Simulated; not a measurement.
# Sb_Li (site 1) in Li5SbO5 (C2/m), charge +3

One charge state (+3) of a antisite in Li5SbO5 (C2/m), run in a cell of 88 host atoms with 1 Li taken out and 1 Sb put in.

Calculated with an electronic-structure code; plane-wave PAW DFT, PBEsol; relaxation and single points of a defect supercell at fixed charge in a uniform background.

Report form: the programs' logs are mostly left out.

## 1. Set-up

The cell holds 88 atoms: 39 Li, 9 Sb and 40 O. Its edges and angles: a = 10.478 Å, b = 10.478 Å, c = 11.601 Å, α = 107.4°, β = 107.4°, γ = 45.2°. It derives from Li5SbO5 (space group C2/m). Nearest the centre at fractional (0.656, 0.656, 0.570): Sb81 at 0.00 Å, O73 at 2.00 Å, O66 at 2.05 Å, O44 at 2.05 Å, O87 at 2.07 Å, O85 at 2.22 Å, Li47 at 2.62 Å, Li25 at 2.62 Å. The cell carries charge +3.

Screening for the image-charge correction: ε∞ = (3.28, 3.42, 3.24), ε0 = principal values (10.17, 11.71, 14.19), from a response run on this crystal (DFPT, PBEsol) at that run's own cell.

The cell's shortest repeat is 8.1 Å.

The total moment is held at 1 μB.

## 2. Relaxation, PBEsol

Random displacements of about 0.05 Å break the site symmetry at the start, so that the relaxation can reach a distorted minimum if there is one. Forces are taken at one point at (¼, ¼, ¼). The cell holds 3 electrons fewer than the neutral one, with a uniform background that keeps it neutral on the whole. The electron count is odd, so at least one spin is unpaired; this run locks the moment at 1 μB.

The input, qp3_M1.relax/input.yaml:

```yaml
crystal:
  lattice:
    - [9.67252098, -4.02857631, -0.00426999]
    - [9.67252098, 4.02857631, -0.00426999]
    - [-3.76185093, 0.0, 10.97365032]
  atoms:
    - { symbol: Li, position: [0.14416166, 0.14416166, 0.32854629] }
    - { symbol: Li, position: [0.0, 0.0, 0.25] }
    - { symbol: Li, position: [0.34427385, 0.34427385, 0.43001391] }
    - { symbol: Li, position: [0.15572615, 0.15572615, 0.06998609] }
    - { symbol: Li, position: [0.35583834, 0.35583834, 0.17145371] }
    - { symbol: Sb, position: [0.0, 0.0, 0.0] }
    - { symbol: O, position: [0.07251339, 0.07251339, 0.41288109] }
    - { symbol: O, position: [0.25, 0.25, 0.0] }
    - { symbol: O, position: [0.42104472, 0.42104472, 0.34073076] }
    - { symbol: O, position: [0.07895528, 0.07895528, 0.15926924] }
    - { symbol: O, position: [0.42748661, 0.42748661, 0.08711891] }
    - { symbol: Li, position: [0.14416166, 0.14416166, 0.82854629] }
    - { symbol: Li, position: [0.0, 0.0, 0.75] }
    - { symbol: Li, position: [0.34427385, 0.34427385, 0.93001391] }
    - { symbol: Li, position: [0.15572615, 0.15572615, 0.56998609] }
    - { symbol: Li, position: [0.35583834, 0.35583834, 0.67145371] }
    - { symbol: Sb, position: [0.0, 0.0, 0.5] }
    - { symbol: O, position: [0.07251339, 0.07251339, 0.91288109] }
    - { symbol: O, position: [0.25, 0.25, 0.5] }
    - { symbol: O, position: [0.42104472, 0.42104472, 0.84073076] }
    - { symbol: O, position: [0.07895528, 0.07895528, 0.65926924] }
    - { symbol: O, position: [0.42748661, 0.42748661, 0.58711891] }
    - { symbol: Li, position: [0.14416166, 0.64416166, 0.32854629] }
    - { symbol: Li, position: [0.0, 0.5, 0.25] }
    - { symbol: Li, position: [0.34427385, 0.84427385, 0.43001391] }
    - { symbol: Li, position: [0.15572615, 0.65572615, 0.06998609] }
    - { symbol: Li, position: [0.35583834, 0.85583834, 0.17145371] }
    - { symbol: Sb, position: [0.0, 0.5, 0.0] }
    - { symbol: O, position: [0.07251339, 0.57251339, 0.41288109] }
    - { symbol: O, position: [0.25, 0.75, 0.0] }
    - { symbol: O, position: [0.42104472, 0.92104472, 0.34073076] }
    - { symbol: O, position: [0.07895528, 0.57895528, 0.15926924] }
    - { symbol: O, position: [0.42748661, 0.92748661, 0.08711891] }
    - { symbol: Li, position: [0.14416166, 0.64416166, 0.82854629] }
    - { symbol: Li, position: [0.0, 0.5, 0.75] }
    - { symbol: Li, position: [0.34427385, 0.84427385, 0.93001391] }
    - { symbol: Li, position: [0.15572615, 0.65572615, 0.56998609] }
    - { symbol: Li, position: [0.35583834, 0.85583834, 0.67145371] }
    - { symbol: Sb, position: [0.0, 0.5, 0.5] }
    - { symbol: O, position: [0.07251339, 0.57251339, 0.91288109] }
    - { symbol: O, position: [0.25, 0.75, 0.5] }
    - { symbol: O, position: [0.42104472, 0.92104472, 0.84073076] }
    - { symbol: O, position: [0.07895528, 0.57895528, 0.65926924] }
    - { symbol: O, position: [0.42748661, 0.92748661, 0.58711891] }
    - { symbol: Li, position: [0.64416166, 0.14416166, 0.32854629] }
    - { symbol: Li, position: [0.5, 0.0, 0.25] }
    - { symbol: Li, position: [0.84427385, 0.34427385, 0.43001391] }
    - { symbol: Li, position: [0.65572615, 0.15572615, 0.06998609] }
    - { symbol: Li, position: [0.85583834, 0.35583834, 0.17145371] }
    - { symbol: Sb, position: [0.5, 0.0, 0.0] }
    - { symbol: O, position: [0.57251339, 0.07251339, 0.41288109] }
    - { symbol: O, position: [0.75, 0.25, 0.0] }
    - { symbol: O, position: [0.92104472, 0.42104472, 0.34073076] }
    - { symbol: O, position: [0.57895528, 0.07895528, 0.15926924] }
    - { symbol: O, position: [0.92748661, 0.42748661, 0.08711891] }
    - { symbol: Li, position: [0.64416166, 0.14416166, 0.82854629] }
    - { symbol: Li, position: [0.5, 0.0, 0.75] }
    - { symbol: Li, position: [0.84427385, 0.34427385, 0.93001391] }
    - { symbol: Li, position: [0.65572615, 0.15572615, 0.56998609] }
    - { symbol: Li, position: [0.85583834, 0.35583834, 0.67145371] }
    - { symbol: Sb, position: [0.5, 0.0, 0.5] }
    - { symbol: O, position: [0.57251339, 0.07251339, 0.91288109] }
    - { symbol: O, position: [0.75, 0.25, 0.5] }
    - { symbol: O, position: [0.92104472, 0.42104472, 0.84073076] }
    - { symbol: O, position: [0.57895528, 0.07895528, 0.65926924] }
    - { symbol: O, position: [0.92748661, 0.42748661, 0.58711891] }
    - { symbol: Li, position: [0.64416166, 0.64416166, 0.32854629] }
    - { symbol: Li, position: [0.5, 0.5, 0.25] }
    - { symbol: Li, position: [0.84427385, 0.84427385, 0.43001391] }
    - { symbol: Li, position: [0.65572615, 0.65572615, 0.06998609] }
    - { symbol: Li, position: [0.85583834, 0.85583834, 0.17145371] }
    - { symbol: Sb, position: [0.5, 0.5, 0.0] }
    - { symbol: O, position: [0.57251339, 0.57251339, 0.41288109] }
    - { symbol: O, position: [0.75, 0.75, 0.0] }
    - { symbol: O, position: [0.92104472, 0.92104472, 0.34073076] }
    - { symbol: O, position: [0.57895528, 0.57895528, 0.15926924] }
    - { symbol: O, position: [0.92748661, 0.92748661, 0.08711891] }
    - { symbol: Li, position: [0.64416166, 0.64416166, 0.82854629] }
    - { symbol: Li, position: [0.5, 0.5, 0.75] }
    - { symbol: Li, position: [0.84427385, 0.84427385, 0.93001391] }
    - { symbol: Sb, position: [0.65572615, 0.65572615, 0.56998609] }
    - { symbol: Li, position: [0.85583834, 0.85583834, 0.67145371] }
    - { symbol: Sb, position: [0.5, 0.5, 0.5] }
    - { symbol: O, position: [0.57251339, 0.57251339, 0.91288109] }
    - { symbol: O, position: [0.75, 0.75, 0.5] }
    - { symbol: O, position: [0.92104472, 0.92104472, 0.84073076] }
    - { symbol: O, position: [0.57895528, 0.57895528, 0.65926924] }
    - { symbol: O, position: [0.92748661, 0.92748661, 0.58711891] }
  host:
    repeats: [2, 2, 2]
    atoms:
      - { symbol: Li, position: [0.28832333, 0.28832333, 0.65709259] }
      - { symbol: Li, position: [0.0, 0.0, 0.5] }
      # ... 9 more atoms of the perfect host
total_charge: 3
basis:
  ecutwfc: 420
  xc_grid: 2
hamiltonian:
  xc: pbesol
kpoints:
  mp_grid: { grid: [1, 1, 1], shift: [0.25, 0.25, 0.25] }
magnetization:
  spin_polarized: true
  initial_magnetization: 1
  spin_locking: { lock_magnetization: hard }
scf:
  occupations: { method: fixed }
  max_iter: 80
output:
  forces: true
  charged_corrections:
    epsilon: [3.28, 3.42, 3.24]
    static_epsilon: [[14.06, 0.0, 0.71], [0.0, 11.71, 0.0], [0.71, 0.0, 10.3]]
    defect_position: [0.655726, 0.655726, 0.569986]
relax:
  f_tol: 0.02
  max_steps: 80
  random_displacement: { amplitude: 0.05, seed: 3039 }
checkpoint:
  write: "../qp3_M1.relax.run"
  compress: false
  write_wavefunctions: true
  write_every: 100000
```

Command:

```sh
$ dft run input.yaml --threads 4 --pin off --max-ram 7536MiB --backend cpu --events-out ev --progress --plain --runs-dir out
```

The job ended after 3.1 min (4 threads of Arm Neoverse V1, shared host; peak memory 2.7 GiB).

Residual by cycle:

cycle, log10 residual and a bar from the least value:
```
        1        1.8 ##############################
        8       -0.7 #############
       15       -1.8 #####
       23       -1.0 ##########
       30       -2.1 ##
       37       -2.5 
       44       -1.2 #########
       51       -1.6 ######
       58       -1.6 ######
       66       -2.3 #
       73       -0.6 #############
       80       -2.2 ##
```

After 80 cycles the residual stands at 0.0061, against 0.77 at cycle 41 and a least value of 0.0028. The cap of 80 cycles in the input ended the loop.

The program's message: “Error: did not converge after 80 iterations: dr2 = 6.14e-3 (threshold 1.00e-5), under the density mixer `msr1`, which `scf.mixing.algorithm: auto` chose by the deck's other keys (a typed `msr1` with ` …”

## 3. Relaxation

The mend: a small smearing, so that levels that cross can share an electron.

qp3_M1.relax_smeared/input.yaml, as its differences from qp3_M1.relax/input.yaml of step 2:

```diff
@@ -113,3 +113,3 @@
 scf:
-  occupations: { method: fixed }
+  occupations: { method: fermi_dirac, width: 0.01 }
   max_iter: 80
@@ -126,3 +126,3 @@
 checkpoint:
-  write: "../qp3_M1.relax.run"
+  write: "../qp3_M1.relax_smeared.run"
   compress: false
```

Run time: 8.1 min. Hardware: 4 threads; peak memory 3.3 GiB.

The steps of the relaxation:

```
step  energy less that of the first step (eV)  largest force component (eV/Å)
   1                                   0.0000                          6.6678
   2                                  -3.2980                          1.2841
   3                                  -4.3257                          0.6753
   4                                  -4.5891                          0.3333
   5                                  -4.6406                          0.3582
   6                                  -4.6675                          0.0893
   7                                  -4.6661                          0.1665
   8                                  -4.6729                          0.0381
   9                                  -4.6740                          0.0481
  10                                  -4.6764                          0.0096
  11                                  -4.6764                          0.0096
  12                                  -4.6766                          0.0280
  13                                  -4.6753                          0.0632
  14                                  -4.6772                          0.0087
```

Relaxation steps 7, 13 were tried and not accepted.

The atoms that moved most (Å, from the sites as typed, ahead of the random displacement, the mean shift of all atoms taken out):

| atom | dx | dy | dz | length |
| --- | --- | --- | --- | --- |
| Sb81 | 0.090 | 0.004 | 0.361 | 0.372 |
| O73 | 0.159 | 0.033 | 0.284 | 0.327 |
| Li38 | -0.203 | 0.197 | 0.110 | 0.304 |
| O19 | -0.122 | 0.001 | 0.231 | 0.261 |
| Li60 | -0.139 | -0.141 | 0.158 | 0.253 |
| O41 | 0.062 | -0.030 | 0.218 | 0.228 |
| O85 | -0.212 | 0.001 | -0.025 | 0.214 |
| Li78 | 0.019 | -0.002 | 0.202 | 0.203 |

The largest force component ends at 0.0087 eV/Å, within the tolerance of 0.02 eV/Å. The energy fell by 4.68 eV, counted from the randomly displaced start.

Neighbours of Sb81 at the end:

| atom | distance (Å) |
| --- | --- |
| O73 | 2.035 |
| O66 | 2.036 |
| O87 | 2.036 |
| O44 | 2.038 |
| O85 | 2.126 |
| Li60 | 2.824 |
| Li38 | 2.882 |
| Li57 | 2.905 |
| Li35 | 2.918 |
| Li78 | 2.963 |

## 4. Single point on the relaxed structure

The relaxed structure is kept and the sampling changed to a 2×2×2 shifted mesh. This run also reports how far each state near the gap is spread, and the spin density at the nuclei.

The sampling is now a 2×2×2 shifted mesh.

The input, qp3_M1.point/input.yaml:

```yaml
crystal:
  checkpoint: "../qp3_M1.relax_smeared.run"
  host: checkpoint
total_charge: 3
basis:
  ecutwfc: 420
  xc_grid: 2
hamiltonian:
  xc: pbesol
kpoints:
  mp_grid: { grid: [2, 2, 2], shift: [0.5, 0.5, 0.5] }
magnetization:
  spin_polarized: true
  initial_magnetization: 1
  spin_locking: { lock_magnetization: hard }
scf:
  occupations: { method: fermi_dirac, width: 0.01 }
  max_iter: 80
output:
  forces: true
  eigenvalues: true
  charged_corrections:
    epsilon: [3.28, 3.42, 3.24]
    static_epsilon: [[14.06, 0.0, 0.71], [0.0, 11.71, 0.0], [0.71, 0.0, 10.3]]
    defect_position: [0.655726, 0.655726, 0.569986]
  eigenstates: { localisation: true }
  populations: true
  efg: {}
checkpoint:
  read: "../qp3_M1.relax_smeared.run"
  write: "../qp3_M1.point.run"
  compress: false
  write_wavefunctions: false
  write_every: 100000
```

Wall time 4.5 min (4 threads); peak memory 5.6 GiB; 17 min of CPU time.

Under PBEsol at a 2×2×2 shifted mesh the largest force component on this structure is 0.08 eV/Å.

States next to the filling edge at the first k-point, on the run's own zero (eigenstates.tsv). The participation number counts the atoms that a state is spread over, of 88; bands count from 0.

| spin | band | energy (eV) | occupation | participation | largest share on | share |
| --- | --- | --- | --- | --- | --- | --- |
| down | 238 | 5.226 | 1.00 | 24.3 | O54 | 0.07 |
| down | 239 | 5.346 | 1.00 | 25.7 | O18 | 0.06 |
| down | 240 | 5.417 | 1.00 | 12.9 | O74 | 0.13 |
| down | 241 | 5.471 | 1.00 | 11.9 | O30 | 0.15 |
| down | 242 | 5.538 | 1.00 | 11.2 | O8 | 0.15 |
| down | 243 | 5.553 | 1.00 | 10.6 | O30 | 0.17 |
| down | 244 | 6.268 | 0.00 | 7.2 | Sb81 | 0.29 |
| down | 245 | 8.650 | 0.00 | 29.6 | Sb61 | 0.08 |
| down | 246 | 8.941 | 0.00 | 23.3 | Sb83 | 0.11 |
| down | 247 | 9.427 | 0.00 | 38.1 | Sb50 | 0.06 |
| down | 248 | 9.752 | 0.00 | 28.5 | Sb72 | 0.07 |
| up | 239 | 5.340 | 1.00 | 24.9 | O54 | 0.07 |
| up | 240 | 5.356 | 1.00 | 18.5 | O74 | 0.12 |
| up | 241 | 5.468 | 1.00 | 12.1 | O30 | 0.14 |
| up | 242 | 5.528 | 1.00 | 12.7 | O74 | 0.13 |
| up | 243 | 5.550 | 1.00 | 10.5 | O30 | 0.18 |
| up | 244 | 5.699 | 1.00 | 11.4 | Sb81 | 0.22 |
| up | 245 | 8.600 | 0.00 | 29.4 | Sb61 | 0.08 |
| up | 246 | 8.918 | 0.00 | 23.1 | Sb83 | 0.11 |
| up | 247 | 9.418 | 0.00 | 38.4 | Sb50 | 0.06 |
| up | 248 | 9.740 | 0.00 | 31.0 | Sb72 | 0.07 |
| up | 249 | 9.982 | 0.00 | 15.6 | Sb81 | 0.19 |

Under PBEsol at the first k-point of a 2×2×2 shifted mesh, the highest filled state is spin up, spread over 11 of 88 atoms, and the lowest empty one, 0.57 eV above it, is spin down, spread over 7 of 88 atoms.

Valence electrons by atom (Löwdin), nearest atoms first, with the excess over far atoms of the same element, which can also hold differences between inequivalent host sites (the log counts sites from 0):

| atom | distance from the centre (Å) | electrons | excess |
| --- | --- | --- | --- |
| Sb81 | 0.38 | 13.304 | 0.446 |
| O73 | 1.67 | 6.905 | -0.138 |
| O85 | 2.03 | 6.848 | -0.195 |
| O66 | 2.04 | 6.906 | -0.138 |
| O44 | 2.05 | 6.905 | -0.138 |
| O87 | 2.11 | 6.870 | -0.173 |
| Li25 | 2.72 | 2.257 | 0.004 |
| Li47 | 2.76 | 2.257 | 0.004 |

The largest moments in the atoms' spheres: O44 0.13, O66 0.13, O87 0.09, Sb81 0.09, O85 0.07, O42 0.03 μB.

Contact couplings A = (2/3) μ0 ge μB gN μN ρs / (2S h), for each element's most abundant magnetic isotope:

```csv
atom,isotope,distance from the centre (Å),contact spin density (e/Å³),A (MHz)
Sb81,121Sb,0.38,42.0,6704.1
O44,17O,2.05,0.368,-33.1
O66,17O,2.04,0.339,-30.5
O87,17O,2.11,0.323,-29.0
O85,17O,2.03,0.185,-16.6
Sb61,121Sb,3.12,-0.103,-16.5
Sb39,121Sb,3.12,-0.102,-16.3
Sb50,121Sb,5.13,-0.0623,-9.9
Sb28,121Sb,5.13,-0.0565,-9.0
Sb83,121Sb,2.92,0.0447,7.1
```

## 5. What came out

```
charge                                                                 : +3
total moment                                                           : 1.00 μB, locked in the input
energy gained in the first finished relaxation of this state as set up : 4.68 eV, from the randomly displaced start
largest displacement from the ideal sites                              : 0.37 Å
neighbours of Sb81                                                     : O 2.04, O 2.04, O 2.04, O 2.04, O 2.13, Li 2.82, Li 2.88 Å
move of Sb81 off its site                                              : 0.37 Å
highest filled state at the first k-point                              : spin up, spread over 11 of 88 atoms
lowest empty state at the first k-point                                : 0.57 eV above it, spin down, spread over 7 of 88 atoms
largest moment in an atom's sphere                                     : 0.13 μB on O44; 1 other comes within a tenth of that
largest contact hyperfine coupling                                     : 6704 MHz (121Sb, Sb81)
```

What this shows: At charge +3 the cell relaxes by 4.68 eV from its start (a figure that depends in part on that start) in its first finished relaxation; after the last one (PBEsol) atoms stand up to 0.37 Å from the ideal sites; at the first k-point the highest filled state is spread over 11 of 88 atoms and the lowest empty one lies 0.57 eV above it. The energy fell by 4.677 eV from the randomly displaced start; against the sites as typed, Sb81 ends farthest off, by 0.37 Å, once the mean shift is taken out. Fixed occupations did not converge here, and a width of 0.01 eV did. What this leaves open: the images are only 8.1 Å apart; PBEsol makes the gap too small and tends to spread out bound carriers; spin–orbit coupling, which can matter with heavy atoms, is left out.

[Logs are printed without paths, hosts, clocks, repeated set-up lines and the standing remarks that a program may print on its own settings, such as how far it seeks lower states.]

[Hosts, paths, dates, database ids (printed as entryN), source tags and the programs' standing remarks are cut or masked in the printed files.]

[A defect's name tells the site on which it was built; relaxed atoms can leave that site.]

[For some hosts the program warned that the k-mesh of the response run may be too coarse for force constants and the static dielectric constant; such warnings are not shown here.]
